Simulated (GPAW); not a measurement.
**Magnetic state of Sr3Cr2O8 from several starts**

Does Sr3Cr2O8 prefer parallel or opposed moments, or none?

Method: PBE with U = 3.5 eV on Cr d; plane waves with GPAW's PAW setups, scalar-relativistic, in GPAW 26.7.0.

### 1. The starting structure

The structure is trigonal, space group R-3m (No. 166). Conventional cell: a = 5.562 Å, b = 5.562 Å, c = 20.221 Å, α = 90.00°, β = 90.00°, γ = 120.00°. Nearest to Sr lie 6 O at 2.61 Å. Sr has 10 O at 2.43 to 2.84 Å nearest. Cr has 4 O at 1.66 to 1.75 Å nearest. Nearest to O lie 1 Cr at 1.66 Å and 1 Sr at 2.43 Å. O has 1 Cr at 1.75 Å and 4 Sr at 2.57 to 2.84 Å nearest. Farther neighbours and most contacts between anions are not listed.

### 2. Run 1 (ferro ++)

Parallel moments need no larger cell; this start tests for a ferromagnetic state only. A Hubbard U of customary size acts on the open shell; it was not fitted to this crystal.

Contents of order1.py:

```python
import json
import numpy as np
from ase import Atoms
from ase.parallel import paropen, parprint
from gpaw import GPAW

atoms = Atoms(['Sr', 'Sr', 'Sr', 'Cr', 'Cr', 'O', 'O', 'O', 'O', 'O', 'O', 'O', 'O'],
    cell=[[2.781, 1.6056111, 6.74033],
         [-2.781, 1.6056111, 6.74033],
         [0.0, -3.2112222, 6.74033]],
    scaled_positions=[[0.0, 0.0, 0.0],
         [0.203, 0.203, 0.203],
         [0.797, 0.797, 0.797],
         [0.405, 0.405, 0.405],
         [0.595, 0.595, 0.595],
         [0.323, 0.323, 0.323],
         [0.677, 0.677, 0.677],
         [0.733, 0.225, 0.733],
         [0.733, 0.733, 0.225],
         [0.225, 0.733, 0.733],
         [0.267, 0.775, 0.267],
         [0.775, 0.267, 0.267],
         [0.267, 0.267, 0.775]],
    pbc=True,
    magmoms=[0.0, 0.0, 0.0, 3.0, 3.0, 0.0, 0.0, 0.0, 0.0, 0.0, 0.0, 0.0, 0.0])
atoms.calc = GPAW(mode={'name': 'pw', 'ecut': 700},
    xc='PBE',
    kpts={'size': (6, 6, 6), 'gamma': True},
    occupations={'name': 'fermi-dirac', 'width': 0.1},
    convergence={'density': 1e-05, 'energy': 1e-05},
    maxiter=200,
    setups={'Cr': ':d,3.5'},
    symmetry={'tolerance': 1e-4},
    txt='order1.txt')
e = atoms.get_potential_energy(force_consistent=True)
res = {'free_energy': e, 'energy_sigma0': atoms.get_potential_energy(), 'fermi_energy': atoms.calc.get_fermi_level()}
res['moments'] = atoms.get_magnetic_moments().tolist()
res['total'] = atoms.get_magnetic_moment()
parprint('site moments (muB):', np.round(res['moments'], 3))
parprint(f"total moment: {res['total']:.3f} muB")
parprint(f'free energy: {e:.6f} eV')
atoms.calc.write('order1.gpw')
with paropen('results.json', 'w') as f:
    json.dump(res, f)
```

The run is started by

```
OMP_NUM_THREADS=1 mpirun -n 4 gpaw python order1.py > order1.log
```

Numbers of over 12 decimals in the logs are rounded to 6 here.

The program printed:

```text
site moments (muB): [-2.000e-03  1.000e-03  1.000e-03  1.437e+00  1.437e+00 -6.500e-02
 -6.500e-02 -7.900e-02 -7.900e-02 -7.900e-02 -7.900e-02 -7.900e-02
 -7.900e-02]
total moment: 2.000 muB
free energy: -89.294265 eV

--- order1.txt ---
Input parameters:
  mode=PW(ecut=700),
  convergence={'density': 1e-05, 'energy': 1e-05},
  kpts=MonkhorstPack(size=(6, 6, 6), gamma=True),
  maxiter=200,
  occupations=Occupations(name='fermi-dirac', width=0.1),
  setups={'Cr': ':d,3.5'},
  symmetry=Symmetry(tolerance=0.0001),
  xc=XC(name='PBE')

Diagonalizing LCAO Hamiltonian
Converting LCAO to pw mode

            Sr

            O
            O
            Cr
        O      O

        O      O
           OCr

            O

            Sr

            Sr

Atoms  # Å, Bohr magnetons
|    | symbol |         x |         y |         z |    initial magnetic moments |
|----|--------|-----------|-----------|-----------|-----------------------------|
|  0 |     Sr |  0.000000 |  0.000000 |  0.000000 | ( 0.0000,  0.0000,  0.0000) |
|  1 |     Sr | -0.000000 | -0.000000 |  4.104861 | ( 0.0000,  0.0000,  0.0000) |
|  2 |     Sr | -0.000000 | -0.000000 | 16.116129 | ( 0.0000,  0.0000,  0.0000) |
|  3 |     Cr | -0.000000 | -0.000000 |  8.189501 | ( 0.0000,  0.0000,  3.0000) |
|  4 |     Cr |  0.000000 |  0.000000 | 12.031489 | ( 0.0000,  0.0000,  3.0000) |
|  5 |      O | -0.000000 | -0.000000 |  6.531380 | ( 0.0000,  0.0000,  0.0000) |
|  6 |      O |  0.000000 | -0.000000 | 13.689610 | ( 0.0000,  0.0000,  0.0000) |
|  7 |      O |  1.412748 | -0.815650 | 11.397898 | ( 0.0000,  0.0000,  0.0000) |
|  8 |      O |  0.000000 |  1.631301 | 11.397898 | ( 0.0000,  0.0000,  0.0000) |
|  9 |      O | -1.412748 | -0.815650 | 11.397898 | ( 0.0000,  0.0000,  0.0000) |
| 10 |      O | -1.412748 |  0.815650 |  8.823092 | ( 0.0000,  0.0000,  0.0000) |
| 11 |      O |  1.412748 |  0.815650 |  8.823092 | ( 0.0000,  0.0000,  0.0000) |
| 12 |      O | -0.000000 | -1.631301 |  8.823092 | ( 0.0000,  0.0000,  0.0000) |

Unit cell  # Å
| periodic |         x |         y |        z |  lengths |    angles |
|----------|-----------|-----------|----------|----------|-----------|
|      yes |  2.781000 |  1.605611 | 6.740330 | 7.466190 | 43.737186 |
|      yes | -2.781000 |  1.605611 | 6.740330 | 7.466190 | 43.737186 |
|      yes |  0.000000 | -3.211222 | 6.740330 | 7.466190 | 43.737186 |

Number of symmetries: 12

BZ-sampling:
  Number of BZ points: 216
  Number of IBZ points: 32

  Monkhorst-Pack size: [6, 6, 6]
  Monkhorst-Pack shift: [0.083333, 0.083333, 0.083333]

K-points  # in reciprocal-cell coordinates
|     |                                coordinates |     weight |
|-----|--------------------------------------------|------------|
|   0 | (  0.00000000,   0.00000000,   0.00000000) | 0.00462963 |
|   1 | (  0.16666667,   0.00000000,  -0.16666667) | 0.02777778 |
|   2 | (  0.16666667,   0.00000000,   0.00000000) | 0.02777778 |
|   3 | (  0.16666667,   0.16666667,  -0.16666667) | 0.02777778 |
|   4 | (  0.16666667,   0.16666667,   0.00000000) | 0.02777778 |
|   5 | (  0.16666667,   0.16666667,   0.16666667) | 0.00925926 |
|   6 | (  0.33333333,  -0.16666667,  -0.16666667) | 0.02777778 |
|   7 | (  0.33333333,   0.00000000,  -0.33333333) | 0.02777778 |
|   8 | (  0.33333333,   0.00000000,  -0.16666667) | 0.05555556 |
|   9 | (  0.33333333,   0.00000000,   0.00000000) | 0.02777778 |
| ... |                                            |            |
|  31 | (  0.50000000,   0.50000000,   0.50000000) | 0.00462963 |

Plane wave coefficients: 7610
Cutoff: 700.0 eV

Spin-components: 2 (collinear spins)
Bands:           62
Projectors:      67
Spin-degeneracy: 1
Datatype:        complex128

Parallelization:
  kpt:    4
  domain: 1
  band:   1

Density:
  Valence electrons: 90.0
  Components: 2
  Grid points: [48 48 48]
  Charge: 0.0  # |e|

Potential:
  Grid points: [48 48 48]

species:
  Sr:
    name:    Strontium
    Z:       38.0
    valence: 10
    core:    28
    charge:  0.0  # [|e|]
    compensation charges:
      type: gauss
      rc: 0.40  # [Å]
      lmax: 2
    cutoffs:
      filter: 2.39  # [Å]
      core: 1.85  # [Å]
    projectors
    | kind |    occ | energy [eV] | rcut [Å] |
    |------|--------|-------------|----------|
    |   4s |  2.000 |     -40.883 |    1.291 |
    |   5s |  2.000 |      -3.525 |    1.291 |
    |   4p |  6.000 |     -22.826 |    1.291 |
    |    p |        |       4.386 |    1.291 |
    |    d |        |       0.000 |    1.254 |

    Using partial waves for Sr as LCAO basis

  Cr:
    name:    Chromium
    Z:       24.0
    valence: 6
    core:    18
    charge:  0.0  # [|e|]
    Hubbard: {U: 3.5,  # eV
              l: 2,
              scale: True}
    compensation charges:
      type: gauss
      rc: 0.35  # [Å]
      lmax: 2
    cutoffs:
      filter: 2.14  # [Å]
      core: 3.04  # [Å]
    projectors
    | kind |    occ | energy [eV] | rcut [Å] |
    |------|--------|-------------|----------|
    |   4s |  1.000 |      -4.007 |    1.164 |
    |   4p |  0.000 |      -0.989 |    1.217 |
    |   3d |  5.000 |      -2.913 |    1.111 |
    |    s |        |      23.205 |    1.164 |
    |    p |        |      26.223 |    1.217 |
    |    d |        |      24.299 |    1.111 |

    Using partial waves for Cr as LCAO basis

  O:
    name:    Oxygen
    Z:       8.0
    valence: 6
    core:    2
    charge:  0.0  # [|e|]
    compensation charges:
      type: gauss
      rc: 0.21  # [Å]
      lmax: 2
    cutoffs:
      filter: 1.17  # [Å]
      core: 0.83  # [Å]
    projectors
    | kind |    occ | energy [eV] | rcut [Å] |
    |------|--------|-------------|----------|
    |   2s |  2.000 |     -23.961 |    0.688 |
    |   2p |  4.000 |      -9.029 |    0.598 |
    |    s |        |       3.251 |    0.688 |
    |    p |        |      18.182 |    0.598 |
    |    d |        |       0.000 |    0.619 |

    Using partial waves for O as LCAO basis

Reference energy: -332981.883332  # eV

eigensolver:
  PPCG
  Converge bands: occupied
  niter=2

density mixing:
  MSR1-Mixer
  Pratt-step length: 0.05
  Maximum mixing coefficient: 0.75
  Old densities: 10
  SVD Regularization: 0.005
  Good broyden scale: 1.0
  Trust region scale: 1.0
  Backstep threshold: 4.0
  History deletion threshold: 6.0
  Fourier metric: weight=20.0, sigma=0.015

occupation numbers:
  Fermi-Dirac:
    width: 0.1000  # eV

poisson solver:
  ecut: 5600.0  # eV

xc functional:
  name: PBE with 2 nearest neighbor stencil

convergence criteria:
- Maximum integral of absolute [dens]ity change: 1e-05 electrons / valence electron
- Maximum [total energy] change in last 3 cyles: 1e-05 eV / valence electron
- Maximum integral of absolute [eigenst]ate change: 4e-08 eV^2 / valence electron
maximum number of iterations: 200

SCF iterations
|iter     |      energy | eigst |  dens |  magmom |
|---------|-------------|-------|-------|---------|
|iter:   1|       0s |  -97.006274 | +0.41 |       |  +5.9812|
|iter:   2|      49s |  -93.341042 | -0.88 | -0.71 |  +5.7821|
|iter:   3|      98s |  -88.851726 | -0.63 | -0.80 |  +4.7820|
|iter:   4|     147s |  -88.775716 | -1.26 | -1.10 |  +3.8856|
|iter:   5|     197s |  -88.876253 | -1.78 | -1.25 |  +3.1876|
|iter:   6|     246s |  -89.150846 | -2.02 | -1.50 |  +2.3665|
|iter:   7|     295s |  -89.156873 | -2.42 | -1.85 |  +2.0609|
|iter:   8|     344s |  -89.180050 | -3.35 | -2.27 |  +2.0045|
|iter:   9|     393s |  -89.202452 | -3.43 | -2.45 |  +1.9843|
|iter:  10|     443s |  -89.204870 | -3.97 | -2.66 |  +1.9872|
|iter:  11|     491s |  -89.205168 | -4.10 | -2.84 |  +2.0016|
|iter:  12|     541s |  -89.205478c| -4.97 | -3.30 |  +2.0015|
|iter:  13|     589s |  -89.205526c| -5.40 | -3.68 |  +2.0004|
|iter:  14|     636s |  -89.205506c| -6.00 | -4.04 |  +1.9997|
|iter:  15|     683s |  -89.205501c| -6.45 | -4.55 |  +1.9999|
|iter:  16|     730s |  -89.205502c| -6.94 | -5.05c|  +2.0000|
|iter:  17|     777s |  -89.205502c| -7.40c| -5.25c|  +2.0000|

Converged in 17 steps
Energy contributions relative to reference atoms: (reference = -332981.883332)

Energy contributions:
  Kinetic:          49.323453
  Coulomb:         -65.842800
  Zero:              1.727115
  External:          0.000000
  Xc:              -74.324506
  Entropy:          -0.177527
  Spinorbit:         0.000000
  ----------------------------
  Free energy:     -89.294265
  Extrapolated:    -89.205502

dipole moment: (0.000000, 0.000000, -79.361877)  # |e|*Ang

Total magnetic moment: (0.000000, 0.000000, 2.000002)

Local magnetic moments
|        x |        y |         z |
|----------|----------|-----------|
| 0.000000 | 0.000000 | -0.001697 |  # Sr   0
| 0.000000 | 0.000000 |  0.000934 |  # Sr   1
| 0.000000 | 0.000000 |  0.000934 |  # Sr   2
| 0.000000 | 0.000000 |  1.437193 |  # Cr   3
| 0.000000 | 0.000000 |  1.437193 |  # Cr   4
| 0.000000 | 0.000000 | -0.064659 |  # O    5
| 0.000000 | 0.000000 | -0.064659 |  # O    6
| 0.000000 | 0.000000 | -0.079164 |  # O    7
| 0.000000 | 0.000000 | -0.079164 |  # O    8
| 0.000000 | 0.000000 | -0.079164 |  # O    9
| 0.000000 | 0.000000 | -0.079164 |  # O   10
| 0.000000 | 0.000000 | -0.079164 |  # O   11
| 0.000000 | 0.000000 | -0.079164 |  # O   12

Fermi level: 5.290
Eigenvalues  # (at kpt = [0.000, 0.000, 0.000])
| band index |      eig [eV] | occ [0-1] |      eig [eV] | occ [0-1] |
|------------|---------------|-----------|---------------|-----------|
|          0 |       -28.216 |     1.000 |       -28.218 |     1.000 |
|        ... |               |           |               |           |
|         37 |         2.929 |     1.000 |         2.850 |     1.000 |
|         38 |         3.536 |     1.000 |         3.409 |     1.000 |
|         39 |         3.536 |     1.000 |         3.409 |     1.000 |
|         40 |         3.585 |     1.000 |         3.450 |     1.000 |
|         41 |         3.586 |     1.000 |         3.450 |     1.000 |
|         42 |         3.886 |     1.000 |         3.696 |     1.000 |
|         43 |         4.169 |     1.000 |         3.973 |     1.000 |
|         44 |         5.092 |     0.879 |         8.530 |     0.000 |
|         45 |         5.093 |     0.877 |         8.530 |     0.000 |
|         46 |         5.291 |     0.496 |         8.665 |     0.000 |
|         47 |         5.293 |     0.493 |         8.667 |     0.000 |
|         48 |         7.993 |     0.000 |         8.675 |     0.000 |
|         49 |         8.245 |     0.000 |         9.058 |     0.000 |
|         50 |         8.247 |     0.000 |         9.058 |     0.000 |
|         51 |         8.371 |     0.000 |         9.229 |     0.000 |
|         52 |         8.387 |     0.000 |         9.261 |     0.000 |
|        ... |               |           |               |           |
|         61 |        12.701 |     0.000 |        12.730 |     0.000 |

No gap
No difference between direct/indirect transitions
```

Elapsed: 14 min, on 4 MPI ranks of Arm Neoverse N1, shared host; peak memory 2.5 GiB; 58 min of CPU time.

Spin moment in the augmentation sphere by atom:

```
atom  spin moment in the augmentation sphere (μB)
 Sr1                                         0.00
 Sr2                                         0.00
 Sr3                                         0.00
 Cr4                                         1.44
 Cr5                                         1.44
  O6                                        -0.06
  O7                                        -0.06
  O8                                        -0.08
  O9                                        -0.08
 O10                                        -0.08
 O11                                        -0.08
 O12                                        -0.08
 O13                                        -0.08
```

This step gave:

| Property | Result |
| --- | --- |
| magnetization | 2.000 μB |
| final state | ferromagnetic |

After 17 cycles the largest moment stands at 1.44 μB.

(Part 1 of 2 ends here.)

[Logs and program files are shortened in this print: banners, set-up blocks, solver, clock and traceback lines can be left out without a mark of their own.]

[Logs are printed without paths, hosts, clocks, repeated set-up lines and the standing remarks that a program may print on its own settings, such as how far it seeks lower states.]

[Hosts, paths, dates, database ids (printed as entryN), source tags and the programs' standing remarks are cut or masked in the printed files.]

[Where a cell is said to come from a database of computed structures, the database is the Materials Project.]
